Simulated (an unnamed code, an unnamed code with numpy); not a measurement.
# CdTe: doping and the phonons, part 2 of 2

Wanted: phonon shifts of CdTe against carrier density. The cell was relaxed beforehand at this level; its volume lies 9.5 % under that of the starting entry.

unnamed code; DFT LDA, scalar-relativistic, plane waves, PAW.

So far. Step 2 (Tight relaxation): Little changed from the start: no atom moved by 0.005 Å and no cell edge by 0.1 %.

### Step 7. Ground state, charge -0.04 e/cell

Contents of input.yaml:

```yaml
crystal:
  lattice:
    - [2.2619565355, -3.9180783958, 0.0]
    - [2.2619565355, 3.9180783958, 0.0]
    - [0.0, 0.0, 7.4279454321]
  atoms:
    - { symbol: Cd, position: [0.1665014369, 0.8334985631, -0.0004348655] }
    - { symbol: Cd, position: [0.8334985631, 0.1665014369, 0.4995651345] }
    - { symbol: Te, position: [0.8331961072, 0.1668038928, 0.1254348655] }
    - { symbol: Te, position: [0.1668038928, 0.8331961072, 0.6254348655] }
total_charge: -0.04
kpoints:
  mp_grid: { grid: [9, 9, 6] }
hamiltonian:
  xc: lda
scf:
  occupations: { method: fermi_dirac, width: 0.026 }
  n_extra_bands: 10
output:
  forces: true
  stress: true
  eigenvalues: true
  populations: true
```

On the command line:

```
$ dft run input.yaml --threads 4 --pin off --max-ram 8192MiB --backend cpu --events-out ev --progress --plain --runs-dir out
```

Numbers of over 12 decimals in the logs are rounded to 6 here.

What it wrote:

```text
[...]
Crystal: 4 atoms, lattice volume = 131.661 Å³
Basis set: ecut = 420 eV, 2563 PW (Γ)
Bands: 47, of which v1, the nominal top of the filled ones, is band 36 counted from 1 (35 counted from 0)
Symmetry: 4 space group operations
[...]
k-points: 100 of 486 (time reversal used)
[...]
k-point 2: bands = [... 32 lower, 6.9767, 6.9773, 7.4016, 7.4024, 9.3627, 9.5368, 12.1450, 12.2911, ... 7 higher]
  k-point 99: bands = [... 32 lower, 6.0755, 6.0755, 6.1785, 6.1785, 9.7787, 9.7787, 11.3606, 11.3606, ... 7 higher]
--- Löwdin populations: 4 sites ---
  site symbol       q [e]
     0     Cd     18.8746
     1     Cd     18.8746
     2     Te     16.9133
     3     Te     16.9133
  spilling = 0.006446 (of n_electrons = 72.040000)
[key lines of the parts left out:]
SCF converged after 7 iterations
Free energy (F): -29891.247730 eV
Fermi energy:    9.174748 eV
P = ⅓ Tr σ = 0.2053 GPa (2.053 kbar)
```

Wall time 15 s (4 threads of Arm Neoverse V2, shared host); peak memory 0.77 GiB; 57 s of CPU time.

### Step 8. Phonons, charge -0.04 e/cell

input.yaml, as its differences from that of step 7:

```diff
@@ -19,5 +19,4 @@
 output:
-  forces: true
-  stress: true
   eigenvalues: true
-  populations: true
+phonons:
+  method: dfpt
```

What it wrote:

```text
[...]
Crystal: 4 atoms, lattice volume = 131.661 Å³
Basis set: ecut = 420 eV, 2563 PW (Γ), exchange–correlation on 64×64×100 points (8 copies of the dense FFT grid, shifted against one another)
Bands: 47, of which v1, the nominal top of the filled ones, is band 36 counted from 1 (35 counted from 0)
Symmetry: 4 space group operations
k-points: 140 of 486 (irreducible under 2 space group operations, time reversal used)
[...]
k-point 1: bands = [... 32 lower, 6.8352, 6.8358, 7.5751, 7.5760, 8.9631, 9.2006, 12.1276, 12.1289, ... 7 higher]
  k-point 2: bands = [... 32 lower, 6.9766, 6.9772, 7.4016, 7.4024, 9.3627, 9.5367, 12.1450, 12.2911, ... 7 higher]
  k-point 139: bands = [... 32 lower, 4.9219, 5.7286, 6.2850, 6.7203, 9.8577, 10.0333, 11.8204, 12.4699, ... 7 higher]
[...]
ASR residual: 8.880e-5 → 0.000e0 eV/Å²; symmetrization residual: 7.182e-5 eV/Å²
  ASR residual per site (eV/Å²): 6.41e-5 6.41e-5 8.88e-5 8.88e-5
[...]
[key lines of the parts left out:]
SCF converged after 10 iterations
Free energy (F): -29891.247731 eV
Fermi energy:    9.174710 eV
```

Elapsed: 2 min, on 4 threads; peak memory 2.4 GiB.

### Step 9. Ground state, charge 0 e/cell

input.yaml, as its differences from that of step 8:

```diff
@@ -10,3 +10,2 @@
     - { symbol: Te, position: [0.1668038928, 0.8331961072, 0.6254348655] }
-total_charge: -0.04
 kpoints:
@@ -19,4 +18,5 @@
 output:
+  forces: true
+  stress: true
   eigenvalues: true
-phonons:
-  method: dfpt
+  populations: true
```

What it wrote:

```text
[...]
Crystal: 4 atoms, lattice volume = 131.661 Å³
Basis set: ecut = 420 eV, 2563 PW (Γ)
Bands: 46, of which v1, the nominal top of the filled ones, is band 36 counted from 1 (35 counted from 0)
Symmetry: 4 space group operations
[...]
k-points: 100 of 486 (time reversal used)
[...]
k-point 2: bands = [... 32 lower, 6.9764, 6.9770, 7.4009, 7.4017, 9.3659, 9.5388, 12.1501, 12.2958, ... 6 higher]
  k-point 99: bands = [... 32 lower, 6.0763, 6.0763, 6.1792, 6.1792, 9.7843, 9.7843, 11.3669, 11.3669, ... 6 higher]
--- Löwdin populations: 4 sites ---
  site symbol       q [e]
     0     Cd     18.8637
     1     Cd     18.8637
     2     Te     16.9053
     3     Te     16.9053
  spilling = 0.006416 (of n_electrons = 72.000000)
[key lines of the parts left out:]
SCF converged after 7 iterations
Free energy (F): -29891.607676 eV
Fermi energy:    7.979761 eV
P = ⅓ Tr σ = -0.0035 GPa (-0.035 kbar)
```

Run time: 14 s. Hardware: 4 threads; peak memory 0.77 GiB; 53 s of CPU time.

At this level the gap is 0.65 eV on the k-mesh of the self-consistent run, which can miss the band edges.

### Step 10. Phonons, charge 0 e/cell

input.yaml, as its differences from that of step 9:

```diff
@@ -18,5 +18,4 @@
 output:
-  forces: true
-  stress: true
   eigenvalues: true
-  populations: true
+phonons:
+  method: dfpt
```

What it wrote:

```text
[...]
Crystal: 4 atoms, lattice volume = 131.661 Å³
Basis set: ecut = 420 eV, 2563 PW (Γ), exchange–correlation on 64×64×100 points (8 copies of the dense FFT grid, shifted against one another)
Bands: 46, of which v1, the nominal top of the filled ones, is band 36 counted from 1 (35 counted from 0)
Symmetry: 4 space group operations
k-points: 140 of 486 (irreducible under 2 space group operations, time reversal used)
[...]
k-point 1: bands = [... 32 lower, 6.8350, 6.8356, 7.5742, 7.5751, 8.9648, 9.2040, 12.1322, 12.1335, ... 6 higher]
  k-point 2: bands = [... 32 lower, 6.9764, 6.9769, 7.4009, 7.4016, 9.3659, 9.5387, 12.1501, 12.2958, ... 6 higher]
  k-point 139: bands = [... 32 lower, 4.9243, 5.7298, 6.2862, 6.7203, 9.8629, 10.0390, 11.8265, 12.4750, ... 6 higher]
[...]
ASR residual: 1.738e-4 → 0.000e0 eV/Å²; symmetrization residual: 7.437e-5 eV/Å²
  ASR residual per site (eV/Å²): 6.21e-5 6.21e-5 1.74e-4 1.74e-4
[...]
[key lines of the parts left out:]
SCF converged after 10 iterations
Free energy (F): -29891.607677 eV
Fermi energy:    7.979739 eV
```

Elapsed: 1.9 min, on 4 threads; peak memory 2.3 GiB.

### Step 11. Ground state, charge 0.04 e/cell

input.yaml, as its differences from that of step 10:

```diff
@@ -10,2 +10,3 @@
     - { symbol: Te, position: [0.1668038928, 0.8331961072, 0.6254348655] }
+total_charge: 0.04
 kpoints:
@@ -18,4 +19,5 @@
 output:
+  forces: true
+  stress: true
   eigenvalues: true
-phonons:
-  method: dfpt
+  populations: true
```

What it wrote:

```text
[...]
Crystal: 4 atoms, lattice volume = 131.661 Å³
Basis set: ecut = 420 eV, 2563 PW (Γ)
Bands: 46, of which v1, the nominal top of the filled ones, is band 36 counted from 1 (35 counted from 0)
Symmetry: 4 space group operations
[...]
k-points: 100 of 486 (time reversal used)
[...]
k-point 2: bands = [... 32 lower, 6.9690, 6.9696, 7.3925, 7.3933, 9.3676, 9.5381, 12.1545, 12.2991, ... 6 higher]
  k-point 99: bands = [... 32 lower, 6.0733, 6.0733, 6.1735, 6.1735, 9.7883, 9.7883, 11.3719, 11.3719, ... 6 higher]
--- Löwdin populations: 4 sites ---
  site symbol       q [e]
     0     Cd     18.8615
     1     Cd     18.8615
     2     Te     16.8891
     3     Te     16.8891
  spilling = 0.006376 (of n_electrons = 71.960000)
[key lines of the parts left out:]
SCF converged after 7 iterations
Free energy (F): -29891.911198 eV
Fermi energy:    7.528319 eV
P = ⅓ Tr σ = -0.0781 GPa (-0.781 kbar)
```

Run time: 14 s. Hardware: 4 threads; peak memory 0.77 GiB.

### Step 12. Phonons, charge 0.04 e/cell

input.yaml, as its differences from that of step 11:

```diff
@@ -19,5 +19,4 @@
 output:
-  forces: true
-  stress: true
   eigenvalues: true
-  populations: true
+phonons:
+  method: dfpt
```

What it wrote:

```text
[...]
Crystal: 4 atoms, lattice volume = 131.661 Å³
Basis set: ecut = 420 eV, 2563 PW (Γ), exchange–correlation on 64×64×100 points (8 copies of the dense FFT grid, shifted against one another)
Bands: 46, of which v1, the nominal top of the filled ones, is band 36 counted from 1 (35 counted from 0)
Symmetry: 4 space group operations
k-points: 140 of 486 (irreducible under 2 space group operations, time reversal used)
[...]
k-point 1: bands = [... 32 lower, 6.8280, 6.8285, 7.5653, 7.5662, 8.9638, 9.2060, 12.1356, 12.1376, ... 6 higher]
  k-point 2: bands = [... 32 lower, 6.9690, 6.9696, 7.3925, 7.3933, 9.3676, 9.5381, 12.1545, 12.2991, ... 6 higher]
  k-point 139: bands = [... 32 lower, 4.9239, 5.7250, 6.2840, 6.7132, 9.8660, 10.0426, 11.8305, 12.4781, ... 6 higher]
[...]
ASR residual: 1.117e-4 → 0.000e0 eV/Å²; symmetrization residual: 5.542e-5 eV/Å²
  ASR residual per site (eV/Å²): 4.23e-5 4.23e-5 1.12e-4 1.12e-4
[...]
[key lines of the parts left out:]
SCF converged after 10 iterations
Free energy (F): -29891.911199 eV
Fermi energy:    7.528292 eV
```

It took 2 min on 4 threads; peak memory 2.4 GiB.

### Step 13. Self-consistent run, charge 0.16 e/cell

input.yaml, as its differences from that of step 12:

```diff
@@ -10,3 +10,3 @@
     - { symbol: Te, position: [0.1668038928, 0.8331961072, 0.6254348655] }
-total_charge: 0.04
+total_charge: 0.16
 kpoints:
@@ -19,4 +19,5 @@
 output:
+  forces: true
+  stress: true
   eigenvalues: true
-phonons:
-  method: dfpt
+  populations: true
```

What it wrote:

```text
[...]
Crystal: 4 atoms, lattice volume = 131.661 Å³
Basis set: ecut = 420 eV, 2563 PW (Γ)
Bands: 46, of which v1, the nominal top of the filled ones, is band 36 counted from 1 (35 counted from 0)
Symmetry: 4 space group operations
[...]
k-points: 100 of 486 (time reversal used)
[...]
k-point 2: bands = [... 32 lower, 6.9499, 6.9504, 7.3708, 7.3715, 9.3733, 9.5363, 12.1647, 12.3102, ... 6 higher]
  k-point 99: bands = [... 32 lower, 6.0616, 6.0616, 6.1593, 6.1593, 9.8006, 9.8006, 11.3867, 11.3867, ... 6 higher]
--- Löwdin populations: 4 sites ---
  site symbol       q [e]
     0     Cd     18.8550
     1     Cd     18.8550
     2     Te     16.8405
     3     Te     16.8405
  spilling = 0.006249 (of n_electrons = 71.840000)
[key lines of the parts left out:]
SCF converged after 6 iterations
Free energy (F): -29892.802114 eV
Fermi energy:    7.313014 eV
P = ⅓ Tr σ = -0.2631 GPa (-2.631 kbar)
```

Wall time 14 s (4 threads); peak memory 0.77 GiB; 54 s of CPU time.

### Step 14. Phonons, charge 0.16 e/cell

input.yaml, as its differences from that of step 13:

```diff
@@ -19,5 +19,4 @@
 output:
-  forces: true
-  stress: true
   eigenvalues: true
-  populations: true
+phonons:
+  method: dfpt
```

What it wrote:

```text
[...]
Crystal: 4 atoms, lattice volume = 131.661 Å³
Basis set: ecut = 420 eV, 2563 PW (Γ), exchange–correlation on 64×64×100 points (8 copies of the dense FFT grid, shifted against one another)
Bands: 46, of which v1, the nominal top of the filled ones, is band 36 counted from 1 (35 counted from 0)
Symmetry: 4 space group operations
k-points: 140 of 486 (irreducible under 2 space group operations, time reversal used)
[...]
k-point 1: bands = [... 32 lower, 6.8096, 6.8101, 7.5423, 7.5432, 8.9600, 9.2124, 12.1471, 12.1489, ... 6 higher]
  k-point 2: bands = [... 32 lower, 6.9499, 6.9504, 7.3708, 7.3715, 9.3732, 9.5363, 12.1647, 12.3102, ... 6 higher]
  k-point 139: bands = [... 32 lower, 4.9196, 5.7131, 6.2738, 6.6953, 9.8761, 10.0545, 11.8424, 12.4862, ... 6 higher]
[...]
ASR residual: 1.069e-4 → 0.000e0 eV/Å²; symmetrization residual: 7.527e-5 eV/Å²
  ASR residual per site (eV/Å²): 4.75e-5 4.75e-5 1.07e-4 1.07e-4
[...]
[key lines of the parts left out:]
SCF converged after 9 iterations
Free energy (F): -29892.802114 eV
Fermi energy:    7.313021 eV
```

Elapsed: 2 min, on 4 threads; peak memory 2.4 GiB; 7.7 min of CPU time.

### Step 15. Ground state, charge 0.4 e/cell

input.yaml, as its differences from that of step 14:

```diff
@@ -10,3 +10,3 @@
     - { symbol: Te, position: [0.1668038928, 0.8331961072, 0.6254348655] }
-total_charge: 0.16
+total_charge: 0.4
 kpoints:
@@ -19,4 +19,5 @@
 output:
+  forces: true
+  stress: true
   eigenvalues: true
-phonons:
-  method: dfpt
+  populations: true
```

What it wrote:

```text
[...]
Crystal: 4 atoms, lattice volume = 131.661 Å³
Basis set: ecut = 420 eV, 2563 PW (Γ)
Bands: 46, of which v1, the nominal top of the filled ones, is band 36 counted from 1 (35 counted from 0)
Symmetry: 4 space group operations
[...]
k-points: 100 of 486 (time reversal used)
[...]
k-point 2: bands = [... 32 lower, 6.9134, 6.9139, 7.3292, 7.3299, 9.3850, 9.5337, 12.1867, 12.3326, ... 6 higher]
  k-point 99: bands = [... 32 lower, 6.0406, 6.0406, 6.1322, 6.1322, 9.8253, 9.8253, 11.4171, 11.4171, ... 6 higher]
--- Löwdin populations: 4 sites ---
  site symbol       q [e]
     0     Cd     18.8425
     1     Cd     18.8425
     2     Te     16.7432
     3     Te     16.7432
  spilling = 0.005985 (of n_electrons = 71.600000)
[key lines of the parts left out:]
SCF converged after 6 iterations
Free energy (F): -29894.530394 eV
Fermi energy:    7.106875 eV
P = ⅓ Tr σ = -0.5309 GPa (-5.309 kbar)
```

The job ended after 14 s (4 threads; peak memory 0.77 GiB).

### Step 16. Phonons, charge 0.4 e/cell

input.yaml, as its differences from that of step 15:

```diff
@@ -19,5 +19,4 @@
 output:
-  forces: true
-  stress: true
   eigenvalues: true
-  populations: true
+phonons:
+  method: dfpt
```

What it wrote:

```text
[...]
Crystal: 4 atoms, lattice volume = 131.661 Å³
Basis set: ecut = 420 eV, 2563 PW (Γ), exchange–correlation on 64×64×100 points (8 copies of the dense FFT grid, shifted against one another)
Bands: 46, of which v1, the nominal top of the filled ones, is band 36 counted from 1 (35 counted from 0)
Symmetry: 4 space group operations
k-points: 140 of 486 (irreducible under 2 space group operations, time reversal used)
[...]
k-point 1: bands = [... 32 lower, 6.7746, 6.7751, 7.4983, 7.4992, 8.9542, 9.2258, 12.1700, 12.1720, ... 6 higher]
  k-point 2: bands = [... 32 lower, 6.9134, 6.9139, 7.3292, 7.3299, 9.3849, 9.5337, 12.1866, 12.3326, ... 6 higher]
  k-point 139: bands = [... 32 lower, 4.9131, 5.6905, 6.2558, 6.6609, 9.8963, 10.0786, 11.8671, 12.5038, ... 6 higher]
[...]
ASR residual: 1.225e-4 → 0.000e0 eV/Å²; symmetrization residual: 7.704e-5 eV/Å²
  ASR residual per site (eV/Å²): 5.57e-5 5.57e-5 1.22e-4 1.22e-4
[...]
[key lines of the parts left out:]
SCF converged after 9 iterations
Free energy (F): -29894.530395 eV
Fermi energy:    7.106876 eV
```

Wall time 2.1 min (4 threads); peak memory 2.4 GiB.

### Step 17. The series

This step: DFT LDA, scalar-relativistic, plane waves, PAW (unnamed code with numpy post-processing).

At the cell of the ground state; adiabatic phonons, no LO-TO term. Series, by row:

```
cell charge x on a uniform background (positive: holes) (e/cell)  carriers (cm^-3)  pressure change (GPa)  gap between the band sets (eV)  Fermi level - valence top (eV)  largest force component (eV/Å)  highest Γ mode (cm⁻¹)  lowest optical Γ mode (cm⁻¹)  lowest mode off Γ (cm⁻¹)
                                                            -0.4           3.04e21                  1.377                          0.6258                           2.145                          0.0061                  146.5                          19.7                         -
                                                           -0.16           1.22e21                  0.693                          0.6405                           1.951                          0.0043                  149.1                          25.2                         -
                                                           -0.04           3.04e20                   0.21                          0.6495                           1.532                           0.002                  149.8                          27.1                         -
                                                               0                 0                  0.002                          0.6532                               -                         5.00e-4                    150                          27.6                         -
                                                            0.04           3.04e20                 -0.073                          0.6634                         -0.1043                          0.0068                  149.4                          28.1                         -
                                                            0.16           1.22e21                 -0.258                          0.6902                          -0.296                          0.0119                  148.8                          28.7                         -
                                                             0.4           3.04e21                 -0.526                          0.7428                         -0.4571                          0.0352                  146.5                          28.9                         -
```

Table of frequency by cell charge x on a uniform background (positive: holes):

```
cell charge x on a uniform background (positive: holes) (e/cell)  highest Γ mode (cm⁻¹)  lowest optical Γ mode (cm⁻¹)
                                                          -0.400                    146                          19.7
                                                          -0.160                    149                          25.2
                                                          -0.040                    150                          27.1
                                                           0.000                    150                          27.6
                                                           0.040                    149                          28.1
                                                           0.160                    149                          28.7
                                                           0.400                    146                          28.9
```

### Step 18. Outcome

| Quantity | Value |
| --- | --- |
| cell charge x on a uniform background (positive: holes) (e/cell), first and last | -0.4 and 0.4 |
| pressure change (GPa), first and last | 1.377 and -0.526 |
| gap between the band sets (eV), first and last | 0.6258 and 0.7428 |
| Fermi level - valence top (eV), first and last | 2.145 and -0.4571 |
| largest force component (eV/Å), first and last | 0.0061 and 0.0352 |
| lowest optical Γ mode (cm⁻¹), first and last | 19.7 and 28.9 |

With electrons at 3.0e21 cm⁻³ the highest zone-centre frequency falls by 2.3 %. With holes at 3.0e21 cm⁻³ the highest zone-centre frequency falls by 2.3 %. The highest zone-centre frequency goes from 150 to 146 cm⁻¹ at the last point. Frequencies are ranked by size, not followed by pattern, so where modes cross a single mode can soften far more than these figures show. In the members of the series only the zone centre was solved for the phonons. The ions stay at the places of the neutral crystal. The added charge is neutralised by a uniform background, so no dopant atoms are present, and the pressure of such a cell depends on that convention. Spin–orbit coupling is left out, which can shift and split bands of the heavier elements. The relaxation ended in space group P6_3mc.

[Launcher and loader lines and one remark on files are left out of these logs.]

[Logs are printed without paths, hosts, clocks, repeated set-up lines and the standing remarks that a program may print on its own settings, such as how far it seeks lower states.]

[Hosts, paths, dates, database ids (printed as entryN), source tags and the programs' standing remarks are cut or masked in the printed files.]
